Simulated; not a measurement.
## What other settings do to the phonons of Be3N2 (R3m)

Which inputs matter for the phonons of Be3N2 (R3m), and which break the run?

Method: DFT PBEsol, scalar-relativistic, plane waves, PAW.

### Step 1. Set-up

The structure is trigonal, space group R3m (No. 160). The conventional cell has a = 2.835 Å, b = 2.835 Å, c = 14.557 Å, α = 90.00°, β = 90.00°, γ = 120.00°. Nearest to Be lie 3 N at 1.65 Å. Nearest to Be lie 4 N at 1.65 to 1.84 Å. Nearest to Be lie 4 N at 1.68 to 1.77 Å. N has 5 Be at 1.65 to 1.68 Å nearest. Nearest to N lie 6 Be at 1.77 to 1.84 Å. Farther neighbours and most contacts between anions are not listed.

Structure file:

```cif
data_structure
_symmetry_space_group_name_H-M 'P 1'
_symmetry_Int_Tables_number 1
_cell_length_a 5.1210
_cell_length_b 5.1210
_cell_length_c 5.1210
_cell_angle_alpha 32.140
_cell_angle_beta 32.140
_cell_angle_gamma 32.140
_cell_volume 33.78
loop_
_atom_site_label
_atom_site_type_symbol
_atom_site_fract_x
_atom_site_fract_y
_atom_site_fract_z
_atom_site_occupancy
Be1 Be 0.85891 0.85891 0.85891 1
Be2 Be 0.31765 0.31765 0.31765 1
Be3 Be 0.08889 0.08889 0.08889 1
N4 N 0.20418 0.20418 0.20418 1
N5 N 0.70847 0.70847 0.70847 1
```

### Step 2. Modes at Γ

The cell comes from relaxations at this level that are not shown. The zone centre comes first: it holds the modes that light can see, as far as symmetry allows. The response to a homogeneous field gives the Born charges and the dielectric tensor, and its change with displacement the Raman tensors.

input.yaml

```yaml
crystal:
  lattice:
    - [1.4175458655, 0.818420487, 4.8523276414]
    - [-1.4175458655, 0.818420487, 4.8523276414]
    - [0.0, -1.6368409741, 4.8523276414]
  atoms:
    - { symbol: Be, position: [0.8589138257, 0.8589138257, 0.8589138257] }
    - { symbol: Be, position: [0.3176457751, 0.3176457751, 0.3176457751] }
    - { symbol: Be, position: [0.0888920371, 0.0888920371, 0.0888920371] }
    - { symbol: "N", position: [0.2041814104, 0.2041814104, 0.2041814104] }
    - { symbol: "N", position: [0.7084669516, 0.7084669516, 0.7084669516] }
kpoints:
  mp_grid: { grid: [9, 9, 9] }
hamiltonian:
  xc: pbesol
scf:
  occupations: { method: fixed }
output:
  eigenvalues: true
phonons:
  method: dfpt
  dielectric: true
  rigid_motions: translations
  raman: true
```

On the command line:

```
> dft run input.yaml --threads 4 --pin off --max-ram 7168MiB --backend cpu --events-out ev --progress --plain --runs-dir out
```

Numbers of over 12 decimals in the logs are rounded to 6 here.

Log:

```text
Engine: dft, aarch64-unknown-linux-gnu
Pseudopotentials: kind: paw
Pseudopotential: Be, paw, valence charge 2, recommended cutoff 420 eV (normal), Be.paw
Pseudopotential: N, paw, valence charge 5, recommended cutoff 420 eV (normal), N.paw
Functional definition: PBEsol
  exchange = pbesol_x
  correlation = pbesol_c
Crystal: 5 atoms, lattice volume = 33.777 Å³
Basis set: ecut = 420 eV, 671 PW (Γ), exchange–correlation on 72×72×72 points (8 copies of the dense FFT grid, shifted against one another)
Bands: 13, of which v1, the nominal top of the filled ones, is band 8 counted from 1 (7 counted from 0)
Symmetry: 6 space group operations
k-points: 205 of 729 (irreducible under 2 space group operations, time reversal used)
Non-local potential: Be, projectors of the file, l = 0: 2, l = 1: 2, l = 2: 1
Non-local potential: N, projectors of the file, l = 0: 2, l = 1: 2, l = 2: 1
PAW form: soft (Blöchl's): semilocal exchange-correlation on the pseudo side does not see the compensation charge
PAW frozen core: Be, regenerated for the run's functional, and the local potential with it (the file was generated under x = pbe(κ = 0.804, μ = 0.219515), c = pbe(β = 0.066725))
PAW frozen core: N, regenerated for the run's functional, and the local potential with it (the file was generated under x = pbe(κ = 0.804, μ = 0.219515), c = pbe(β = 0.066725))
PAW one-centre angular grid: Be, 110 points (default); XC on 64 Gauss nodes
PAW one-centre angular grid: N, 110 points (default); XC on 64 Gauss nodes
Initial density: superposition of atomic densities (neutral atoms: chi_scale 0, normalization atom), corrected by the library's trained network
Initial wavefunctions: pseudopotential atomic-orbital guess
Functional: x = pbesol(κ = 0.804, μ = 0.123457), c = pbesol(β = 0.046)
SCF iter   1: F=—  HF=-1033.519190 eV  |F-HF|=—  |Δ(HF+E_count)|=         —  Δρ=9.05e-3  dr2=2.66e-2  ethr=1.77e-3  ⟨swp⟩=5.2  Hψ=14584  notcnv=0  defer=603
preconditioner: auto → none  [insulator: Δε(μ)=2.726 eV  Ē_g=14.914 eV  n_scr=2 (ndim 8)  ℏωp=25.6 eV  f_vac=0.000  ε∞_Penn≈3.9]
SCF iter   2: F=—  HF=-1033.512037 eV  |F-HF|=—  |Δ(HF+E_count)|=   7.15e-3  Δρ=3.09e-3  dr2=2.26e-3  ethr=1.67e-4  ⟨swp⟩=2.8  Hψ=6203  notcnv=0  defer=615
SCF iter   3: F=—  HF=-1033.511250 eV  |F-HF|=—  |Δ(HF+E_count)|=   7.87e-4  Δρ=8.02e-4  dr2=1.07e-4  ethr=1.41e-5  ⟨swp⟩=2.0  Hψ=4154  notcnv=0  defer=613
SCF iter   4: F=—  HF=-1033.511182 eV  |F-HF|=—  |Δ(HF+E_count)|=   6.76e-5  Δρ=1.61e-4  dr2=8.27e-6  ethr=6.66e-7  ⟨swp⟩=2.0  Hψ=4107  notcnv=0  defer=225
SCF iter   5: F=—  HF=-1033.511180 eV  |F-HF|=—  |Δ(HF+E_count)|=   1.75e-6  Δρ=7.41e-5  dr2=1.92e-6  ethr=5.17e-8  ⟨swp⟩=2.0  Hψ=3725  notcnv=0  defer=207
SCF iter   6: F=—  HF=-1033.511180 eV  |F-HF|=—  |Δ(HF+E_count)|=   6.82e-7  Δρ=2.03e-5  dr2=1.40e-7  ethr=1.20e-8  ⟨swp⟩=2.6  Hψ=3520  notcnv=0  defer=207
SCF iter   7: F=—  HF=-1033.511180 eV  |F-HF|=—  |Δ(HF+E_count)|=   2.36e-8  Δρ=4.43e-6  dr2=1.20e-8  ethr=8.78e-10  ⟨swp⟩=2.2  Hψ=3409  notcnv=0  defer=207
SCF iter   8: F=-1033.511180 eV  HF=-1033.511180 eV  |F-HF|=8.64e-12  |Δ(HF+E_count)|=   2.77e-9  Δρ=5.64e-7  dr2=7.16e-11  ethr=1.00e-12  ⟨swp⟩=9.5  Hψ=17201  notcnv=0
SCF 1 converged in 8 iterations: F = -1033.511180 eV  dr2 = 7.16e-11
  greatest PAW one-centre occupation: 0.785 electrons in one spin orbital (limit 2), on the N atom at site 3 (counted from 0), in its partial waves of l = 0
NSCF: frozen V_eff on 10 k-points
DFPT response loops at Γ: preconditioner auto → none (the input reference at scf.mixing.eps_inf says where Resta's filter doesn't serve); β = 0.50; Broyden in place of MSR1
── the response to a field inside a basis, on 12×12×12 k-points: an SCF that follows is theirs, and a resumed run solves both again ──
Bands: 9, of which v1, the nominal top of the filled ones, is band 8 counted from 1 (7 counted from 0)
k-points: 182 of 1728 (time reversal used)
Initial density: handed on by an earlier stage of this run
Initial wavefunctions: pseudopotential atomic-orbital guess (no wavefunctions were taken with the density)
Eigensolver: Dense (182 Hₖ)
SCF iter   1: F=—  HF=-1033.513823 eV  |F-HF|=—  |Δ(HF+E_count)|=         —  Δρ=4.25e-4  dr2=8.88e-6  ethr=1.00e-1
preconditioner: auto → none  [insulator: Δε(μ)=2.706 eV  Ē_g=11.713 eV  n_scr=2 (ndim 8)  ℏωp=25.6 eV  f_vac=0.000  ε∞_Penn≈5.8]
SCF iter   2: F=—  HF=-1033.513829 eV  |F-HF|=—  |Δ(HF+E_count)|=   5.59e-6  Δρ=2.03e-4  dr2=2.38e-6  ethr=5.55e-8
SCF iter   3: F=—  HF=-1033.513831 eV  |F-HF|=—  |Δ(HF+E_count)|=   2.37e-6  Δρ=7.15e-5  dr2=7.57e-7  ethr=1.49e-8
SCF iter   4: F=—  HF=-1033.513831 eV  |F-HF|=—  |Δ(HF+E_count)|=   3.49e-8  Δρ=8.05e-6  dr2=1.51e-8  ethr=4.73e-9
SCF iter   5: F=—  HF=-1033.513831 eV  |F-HF|=—  |Δ(HF+E_count)|=   1.57e-9  Δρ=3.73e-6  dr2=2.14e-9  ethr=9.47e-11
SCF iter   6: F=—  HF=-1033.513831 eV  |F-HF|=—  |Δ(HF+E_count)|=  3.58e-10  Δρ=1.01e-6  dr2=1.60e-10  ethr=1.33e-11
SCF iter   7: F=-1033.513831 eV  HF=-1033.513831 eV  |F-HF|=7.28e-12  |Δ(HF+E_count)|=  3.09e-11  Δρ=1.65e-7  dr2=1.12e-11  ethr=1.00e-12
SCF 1 converged in 7 iterations: F = -1033.513831 eV  dr2 = 1.12e-11
DFPT response loops at Γ: preconditioner auto → Resta (q_TF=auto, 2.409 Å⁻¹)  ε∞=4.7 (no band partly filled); β = 1.00, the filter's whole step (`scf.mixing.beta` (0.50) is not read by the response loops at its default; to damp them type it under 1.00, their step now; it binds the ground state too); Broyden in place of MSR1
DFPT response loops at Γ: mixed as the last ones told, above
SCF converged after 8 iterations
Free energy (F): -1033.511180 eV
Harris-Foulkes:  -1033.511180 eV  (|F-HF|=8.64e-12)
Internal energy: -1033.511180 eV  (E = F + TS)
E sigma→0 (E₀):  -1033.511180 eV
Fermi energy:    7.984461 eV
--- Per-component energies (eV) ---
  E_band       = 28.272732
  E_kinetic    = 332.250147
  E_local      = -404.946011  (includes V_loc(G=0)·N_el)
  E_nonlocal   = 104.994333
  E_hartree    = 128.748632
  E_xc         = -180.691791
  E_vxc        = -218.118742  (∫ρ·V_xc dr)
  E_paw        = -417.546659  (= ΣΔE_a)
  E_vpaw       = -43.404443  (= ΣTr[D̂ρ^β])
  E_aug_tail   = 0.000191  (compensation charges beyond the density's cutoff)
  E_ewald      = -596.404814
  E_core_change = 0.084792  (= ΣΔE_core)
  E_smearing   = -0.000000  (= −TS)
  E_closure    = 0.000000  (closes the sum)
  Σ components = -1033.511180   (vs F -1033.511180, Δ=0.00e0)
--- Band table (eV; the first three rows and the last of 205) ---
  k-point 0: bands = [... 4 lower, 6.7796, 7.5318, 7.9845, 7.9845, 13.9973, 15.7797, 16.2774, 16.2774, ... 1 higher]
  k-point 1: bands = [... 4 lower, 6.5048, 7.1556, 7.4564, 7.6635, 14.4702, 15.8099, 16.5010, 16.8533, ... 1 higher]
  k-point 2: bands = [... 4 lower, 5.5339, 5.9018, 6.9663, 7.0680, 14.8310, 15.3723, 17.4599, 18.1083, ... 1 higher]
  k-point 204: bands = [... 4 lower, 6.0872, 6.5607, 7.3039, 7.5437, 15.0560, 16.4095, 17.2409, 17.6451, ... 1 higher]
--- Phonons (Γ-DFPT): 10 representative perturbations + reference, on 205 of 729 k-points (Σ response iterations 30) ---
  k mesh reduced under 2 symmetry operations, with k and −k counted as one. Each operation leaves every solved perturbation unchanged. A smaller set is not considered because the run solves the response to a homogeneous field
  ASR residual: 3.354e-4 → 0.000e0 eV/Å²; symmetrization residual: 6.329e-5 eV/Å²
  ASR residual per site (eV/Å²): 1.81e-4 3.35e-4 3.08e-4 1.00e-4 1.60e-4
  Γ frequencies (cm⁻¹): 0.00 0.00 0.00 354.75 354.75 401.65 471.33 471.33 595.53 595.53 705.13 840.65 927.94 938.17 938.17
  ε∞ (high-frequency dielectric tensor):
        4.625248     0.000000     0.000000
        0.000000     4.625248    -0.000000
        0.000000    -0.000000     5.150614
  ε⁰ (static dielectric tensor: ions relaxed, cell fixed):
       12.236743     0.000000    -0.000000
        0.000000    12.236743    -0.000000
       -0.000000    -0.000000    14.951784
  ε⁰ − ε∞ (ionic part):
        7.611494     0.000000    -0.000000
        0.000000     7.611494    -0.000000
       -0.000000    -0.000000     9.801171
  softest optical mode at Γ: 354.75 cm⁻¹; the repairs (sum rule, projections) moved no ω² at Γ by more than (6.23 cm⁻¹)²
  Born effective charges Z* (e; rows j = field, columns β = displacement):
    site 0:
         1.65649    0.00000    0.00000
         0.00000    1.65649    0.00000
         0.00000    0.00000    1.58017
    site 1:
         1.70514    0.00000    0.00000
         0.00000    1.70514   -0.00000
         0.00000   -0.00000    2.17073
    site 2:
         1.67217    0.00000    0.00000
         0.00000    1.67217    0.00000
         0.00000    0.00000    1.61930
    site 3:
        -2.14342   -0.00000   -0.00000
        -0.00000   -2.14342    0.00000
        -0.00000    0.00000   -2.92624
    site 4:
        -2.89037   -0.00000   -0.00000
        -0.00000   -2.89037   -0.00000
        -0.00000   -0.00000   -2.44396
  Z* charge neutrality: 2.387e-3 e pre-enforcement
  solved inside a basis spanned on kpoints, on 12×12×12 k-points: ε∞ is read to err by 1.5e-2, Z* by 1.1e-2 e (field_mesh: kpoints solves on kpoints); Z* is corrected for what the basis lacks
  Raman tensors (in the event stream and the table raman_tensors.tsv): an entry may err by 1.5e-2 Å², one of the second-order susceptibility by 2.3e-2 pm/V (basis, points and sum rule); their sum over the sites missed zero by 6.298e-5 Å² ahead of its enforcement
  optical modes at Γ without the LO–TO term, one row a degenerate level:
      ω (cm⁻¹)  modes    IR ((D/Å)²/amu)  static Raman (Å⁴/amu)  depolarisation
        354.75      2             0.1544                12.3989           0.750
        401.65      1            16.7002                16.2637           0.105
        471.33      2            26.9318                 4.4436           0.750
        595.53      2            30.7627                 5.2944           0.750
        705.13      1            10.1463                12.7499           0.062
        840.65      1            21.4142                 8.3275           0.073
        927.94      1             0.8484                31.4383           0.153
        938.17      2            28.0568                 2.7689           0.750
  optical modes at Γ + LO–TO along q̂ = [1.0000, 0.0000, 0.0000]:
      ω (cm⁻¹)  modes    IR ((D/Å)²/amu)  static Raman (Å⁴/amu)  depolarisation
        354.75      1             0.0772                 6.1995           0.750
        355.12      1             0.0046                 6.1151           0.750
        401.65      1            16.7002                16.2637           0.105
        471.33      1            13.4659                 2.2218           0.750
        520.10      1             0.6729                 5.0317           0.750
        595.53      1            15.3813                 2.6472           0.750
        705.13      1            10.1463                12.7499           0.062
        746.06      1             8.4902                 0.0644           0.750
        840.65      1            21.4142                 8.3275           0.073
        927.94      1             0.8484                31.4383           0.153
        938.17      1            14.0284                 1.3845           0.750
       1102.73      1            33.7852                 0.9387           0.750
  optical modes at Γ + LO–TO along q̂ = [0.0000, 1.0000, 0.0000]:
      ω (cm⁻¹)  modes    IR ((D/Å)²/amu)  static Raman (Å⁴/amu)  depolarisation
        354.75      1             0.0772                 6.1995           0.750
        355.12      1             0.0046                 6.1151           0.750
        401.65      1            16.7002                16.2637           0.105
        471.33      1            13.4659                 2.2218           0.750
        520.10      1             0.6729                 5.0317           0.750
        595.53      1            15.3813                 2.6472           0.750
        705.13      1            10.1463                12.7499           0.062
        746.06      1             8.4902                 0.0644           0.750
        840.65      1            21.4142                 8.3275           0.073
        927.94      1             0.8484                31.4383           0.153
        938.17      1            14.0284                 1.3845           0.750
       1102.73      1            33.7852                 0.9387           0.750
  optical modes at Γ + LO–TO along q̂ = [0.0000, 0.0000, 1.0000]:
      ω (cm⁻¹)  modes    IR ((D/Å)²/amu)  static Raman (Å⁴/amu)  depolarisation
        354.75      2             0.1544                12.3989           0.750
        471.33      2            26.9318                 4.4436           0.750
        507.76      1             3.1999                21.6784           0.131
        595.53      2            30.7627                 5.2944           0.750
        743.77      1             1.5606                11.2952           0.035
        924.01      1             0.3886                38.1120           0.153
        938.17      2            28.0568                 2.7689           0.750
       1078.68      1            43.9600                 5.6037           0.356
```

Run time: 2.2 min. Hardware: 4 threads of Arm Neoverse V2, shared host; peak memory 1.3 GiB; 8.8 min of CPU time.

Numbers from this step:

| Item | Value |
| --- | --- |
| gap on the k-mesh | 2.850 eV |
| volume per atom | 6.755 Å³ |
| sum-rule residual before enforcement | 3.35e-4 eV/Å² |
| miss of the charge sum rule | 0.002387 e |
| estimated error of the dielectric tensor | 0.01499 |
| estimated error of the Born charges | 0.01077 e |
| point group | 3m |
| highest optical mode at the zone centre (no LO-TO term) | 938.2 cm⁻¹ |
| lowest optical zone-centre mode | 354.8 cm⁻¹ |
| mean high-frequency dielectric constant | 4.800 |
| largest Born charge (third of the trace) | -2.742 e |
| mean static dielectric constant | 13.14 |
| top of the zone-centre spectrum with the field | 1103 cm⁻¹ |

Without the LO-TO term. Patterns of degenerate modes are one choice out of their space. Modes at Γ, with each element's share of the kinetic energy:

| mode | frequency (cm⁻¹) | symmetry | Be % | N % |
| --- | --- | --- | --- | --- |
| 1 | 0.0 | acoustic | 49 | 51 |
| 2 | 0.0 | acoustic | 49 | 51 |
| 3 | 0.0 | acoustic | 49 | 51 |
| 4 | 354.8 | E | 41 | 59 |
| 5 | 354.8 | E | 41 | 59 |
| 6 | 401.6 | A1 | 61 | 39 |
| 7 | 471.3 | E | 72 | 28 |
| 8 | 471.3 | E | 72 | 28 |
| 9 | 595.5 | E | 76 | 24 |
| 10 | 595.5 | E | 76 | 24 |
| 11 | 705.1 | A1 | 69 | 31 |
| 12 | 840.6 | A1 | 22 | 78 |
| 13 | 927.9 | A1 | 99 | 1 |
| 14 | 938.2 | E | 62 | 38 |
| 15 | 938.2 | E | 62 | 38 |

Displacements in mode 4 (354.8 cm⁻¹), the largest set to 1:
```
Be1  0.97  0.15  0.00
Be2 -0.79 -0.12  0.00
Be3 -0.48 -0.08  0.00
N4   1.00  0.16  0.00
N5  -0.81 -0.13  0.00
```

Displacements in mode 12 (840.6 cm⁻¹), the largest set to 1:
```
Be1  0.00  0.00 -0.26
Be2  0.00  0.00 -0.31
Be3  0.00  0.00 -0.55
N4   0.00  0.00  1.00
N5   0.00  0.00 -0.28
```

Before it was imposed, the acoustic sum rule was missed by 3.4e-4 eV/Å² and the charge sum rule by 0.0024 e. Small misses are needed for a sound result but don't prove that mesh and cutoff are converged. The lowest optical mode is real, 355 cm⁻¹.

[end of part 1 of 4]

[Logs are printed without paths, hosts, clocks, repeated set-up lines and the standing remarks that a program may print on its own settings, such as how far it seeks lower states.]

[Hosts, paths, dates, database ids (printed as entryN), source tags and the programs' standing remarks are cut or masked in the printed files.]
